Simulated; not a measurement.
# GaAs (F-43m) under uniaxial strain along [001], part 3 of 3

Aim: how do the optical modes of GaAs (F-43m) shift and split under this strain?

DFT PBE, scalar-relativistic, plane waves, PAW; PAW set soft_1.

So far, highest optical mode at the zone centre (no LO-TO term) (cm⁻¹): step 4 (modes at rest) 252; step 6 (strain 1 %) 251.

## (7) Relaxation of a member: uniaxial strain of -4 % along [001]

The cell takes a uniaxial strain of -4 % along [001]. The strained length and the angles are held, while the rest of the cell and the atoms relax.

Contents of input.yaml:

```yaml
crystal:
  lattice:
    - [0.0, 2.8999563747, 2.7580292932]
    - [2.8999563747, 0.0, 2.7580292932]
    - [2.8999563747, 2.8999563747, 0.0]
  atoms:
    - { symbol: Ga, position: [0.0, 0.0, 0.0] }
    - { symbol: As, position: [0.75, 0.75, 0.75] }
  conventional_axes: [[-1, 1, 1], [1, -1, 1], [1, 1, -1]]
kpoints:
  mp_grid: { grid: [12, 12, 12] }
hamiltonian:
  xc: pbe
  pseudopotentials: { kind: paw, paw: { folder: soft_1 } }
scf:
  occupations: { method: gaussian, width: 0.02 }
output:
  forces: true
  stress: true
  eigenvalues: true
relax:
  adjacent_minimum: "off"
  f_tol: 0.001
  max_steps: 60
  cell: { stress_tol: 0.01, fix: [c, angles] }
```

On the command line:

```console
$ dft run input.yaml --threads 4 --pin off --max-ram 10240MiB --backend cpu --events-out ev --progress --plain --runs-dir out
```

Numbers of over 12 decimals in the logs are rounded to 6 here.

What it wrote:

```text
[...]
Crystal: 2 atoms, lattice volume = 46.389 Å³
Basis set: ecut = 420 eV, 925 PW (Γ), exchange–correlation on 54×54×60 points (8 copies of the dense FFT grid, shifted against one another)
Bands: 18, of which v1, the nominal top of the filled ones, is band 14 counted from 1 (13 counted from 0)
Symmetry: 8 space group operations
[...]
k-points: 163 of 1728 (time reversal used)
[...]
k-point 162: bands = [... 10 lower, -2.5229, 1.0451, 4.7116, 4.7116, 8.8276, 8.8499, 17.4141, 17.4141]
--- Relaxed structure (3 steps of the walk, 3 accepted, 1 SCFs on fresh bases) ---
[...]
cell:  # Å, volume = 46.6997 Å³
    - [0, 2.909662, 2.7580292932]
    - [2.909662, 0, 2.7580292932]
    - [2.909662, 2.909662, 0]
  atoms:
    - { symbol: Ga, position: [0, 0, 0] }
    - { symbol: As, position: [0.75, 0.75, 0.750000] }
[key lines of the parts left out:]
SCF converged after 6 iterations
Free energy (F): -8639.855833 eV
Fermi energy:    7.708027 eV
P = ⅓ Tr σ = 0.9362 GPa (9.362 kbar)
```

It took 15 s on 4 threads of Arm Neoverse V1, shared host; peak memory 0.5 GiB.

Relaxation path:

```csv
step,energy less that of the first step (eV),largest force component (eV/Å),pressure (GPa),volume (Å³)
1,0.0000,0.0000,1.38,46.39
2,-0.0004,0.0000,1.02,46.64
3,-0.0004,0.0000,0.94,46.70
4*,-0.0005,0.0000,0.94,46.70
```

Relaxation steps marked * repeat the geometry before them on a plane-wave basis chosen anew for their cell, so energy and pressure can jump there.

The run keeps the 8 symmetry operations that it works with, so distortions that break them were not tested.

```csv
"conventional cell, symmetrised",before,after,change
a (Å),4.101,4.115,+0.3 %
b (Å),4.101,4.115,+0.3 %
c (Å),5.516,5.516,+0.0 %
volume (Å³/atom),23.19,23.35,+0.7 %
```

The relaxed structure:

```
Ga As
1.0
     0.00000    2.90966    2.75803
     2.90966    0.00000    2.75803
     2.90966    2.90966    0.00000
Ga As
1 1
Direct
  0.00000 0.00000 0.00000
  0.75000 0.75000 0.75000
```

Numbers from this step:

| Property | Result |
| --- | --- |
| pressure | 0.9362 GPa |
| volume per atom | 23.35 Å³ |
| gap on the k-mesh | 0.07193 eV |

The forces vanish by symmetry.

The cell grew by 0.7 % in volume.

## (8) Modes of this member: uniaxial strain of -4 % along [001]

The zone-centre modes follow for uniaxial strain of -4 % along [001].

input.yaml, the sections that differ from step 7:

```yaml
crystal:
  lattice:
    - [0.0, 2.9096623175, 2.7580292932]
    - [2.9096623175, 0.0, 2.7580292932]
    - [2.9096623175, 2.9096623175, 0.0]
  atoms:
    - { symbol: Ga, position: [0.0, 0.0, 0.0] }
    - { symbol: As, position: [0.75, 0.75, 0.75] }
output:
  eigenvalues: true
phonons:
  method: dfpt
# kpoints, hamiltonian, scf: as in step 7
# relax: removed
```

What it wrote:

```text
[...]
Crystal: 2 atoms, lattice volume = 46.700 Å³
Basis set: ecut = 420 eV, 925 PW (Γ), exchange–correlation on 60×60×60 points (8 copies of the dense FFT grid, shifted against one another)
Bands: 18, of which v1, the nominal top of the filled ones, is band 14 counted from 1 (13 counted from 0)
Symmetry: 8 space group operations
k-points: 280 of 1728 (irreducible under 4 space group operations, time reversal used)
[...]
k-point 1: bands = [... 10 lower, -4.9197, 6.2222, 7.2814, 7.4875, 8.6688, 11.2337, 11.4432, 11.4863]
  k-point 2: bands = [... 10 lower, -4.6928, 4.7865, 7.0048, 7.2570, 8.9817, 11.6466, 11.7753, 12.1659]
  k-point 279: bands = [... 10 lower, -2.5229, 1.0451, 4.7116, 4.7116, 8.8276, 8.8499, 17.4141, 17.4141]
[...]
ASR residual: 1.934e-5 → 0.000e0 eV/Å²; symmetrization residual: 6.726e-6 eV/Å²
  ASR residual per site (eV/Å²): 8.92e-6 1.93e-5
  Γ frequencies (cm⁻¹): 0.00 0.00 0.00 254.90 256.06 256.06
[...]
[key lines of the parts left out:]
SCF converged after 10 iterations
Free energy (F): -8639.855833 eV
Fermi energy:    7.708026 eV
```

Wall time 35 s (4 threads); peak memory 0.98 GiB.

This step gave:

| Property | Result |
| --- | --- |
| sum-rule residual before enforcement | 1.93e-5 eV/Å² |
| highest optical mode at the zone centre (no LO-TO term) | 256.1 cm⁻¹ |
| lowest optical zone-centre mode | 254.9 cm⁻¹ |

Without the LO-TO term. Patterns of degenerate modes are one choice out of their space. Modes at Γ, with each element's share of the kinetic energy:

```csv
mode,frequency (cm⁻¹),symmetry,Ga %,As %
1,0.0,acoustic,48,52
2,0.0,acoustic,48,52
3,0.0,acoustic,48,52
4,254.9,B2,52,48
5,256.1,E,52,48
6,256.1,E,52,48
```

Without the LO-TO term the lowest optical mode is real, 255 cm⁻¹, and the highest lies at 256.1 cm⁻¹.

## (9) All members side by side

The members are set side by side, also those not shown above.

Stress is positive in compression; energies are extrapolated to zero smearing, and E0 is that at rest; members with a gap under 0.05 eV are left out; the edges not held and the atoms are relaxed in each cell; all runs use 12×12×12 k points and Gaussian smearing of 0.02 eV. State of the crystal along the series:

```csv
strain (%),stress along the axis (GPa),free strain along [100] (%),free strain along [010] (%),E - E0 (meV/atom),gap on mesh (eV)
-4,2.805,1.278,1.278,8.648,0.07193
-3,2.144,0.9401,0.9401,4.902,0.09746
-2,1.454,0.6145,0.6145,2.195,0.121
-1,0.7392,0.3011,0.3011,0.5538,0.1423
0,8.57e-4,0,0,0,0.1614
1,-0.7574,-0.2884,-0.2884,0.5594,0.1061
```

Optical modes are counted from below at rest and tracked from member to member by their patterns, and modes that stay within 0.3 cm⁻¹ of each other stand once; labels, where given, are those at rest; members with a gap under 0.05 eV are left out; the edges not held and the atoms are relaxed in each cell; all runs use 12×12×12 k points and Gaussian smearing of 0.02 eV. Optical modes along the series:

```csv
strain (%),"optical mode 1 T2, doublet (cm⁻¹)","optical mode 2 T2, singlet (cm⁻¹)"
-4,256.1,254.9
-3,255.2,254.5
-2,254.3,253.8
-1,253.2,253
0,251.9,251.9
1,250.5,250.6
```

Value and slope at zero strain of a cubic (a lower polynomial where under five rows exist) through the rows within 2 % of rest. Slopes at rest:

```csv
mode,frequency (cm⁻¹),shift per percent of strain (cm⁻¹),shift per GPa of compressive stress (cm⁻¹)
"optical mode 1 T2, doublet",251.9,-1.32,1.76
"optical mode 2 T2, singlet",251.9,-1.17,1.57
```

## (10) Results

```yaml
members: 6
highest_optical_mode_at_the_zone_centre_no_lo_to_term_at_rest: 251.9 cm⁻¹
young_s_modulus_along_001: 74.8 GPa
optical_mode_1_t2_doublet_shift_per_percent: -1.32 cm⁻¹
optical_mode_2_t2_singlet_shift_per_percent: -1.17 cm⁻¹
```

What this shows: The stress changes by 0.75 GPa for each percent, a Young’s modulus of 75 GPa along [001]. For each percent the free edge responds with -0.29 %. The strain lowers the symmetry: the level at 251.9 cm⁻¹ splits, into 256.1 and 254.9 cm⁻¹ at -4 %. The fastest shift in the table of slopes is -1.3 cm⁻¹ for each percent (optical mode 1 T2, doublet), or 1.8 cm⁻¹ for each GPa of compressive stress. For small strain, the measured shift of a line that Raman or infrared light can see, divided by its slope, estimates the stress, if the state of stress is of this kind. At strain (%) 2, 3 and 4 the gap on the mesh is under 0.05 eV, where mesh and smearing no longer suit, so these members are left out. These are harmonic frequencies at zero temperature: anharmonic shifts, linewidths and thermal expansion are left out. Only the zone centre was solved, so an instability at another wavevector cannot show here.

[Logs are printed without paths, hosts, clocks, repeated set-up lines and the standing remarks that a program may print on its own settings, such as how far it seeks lower states.]

[Hosts, paths, dates, database ids (printed as entryN), source tags and the programs' standing remarks are cut or masked in the printed files.]
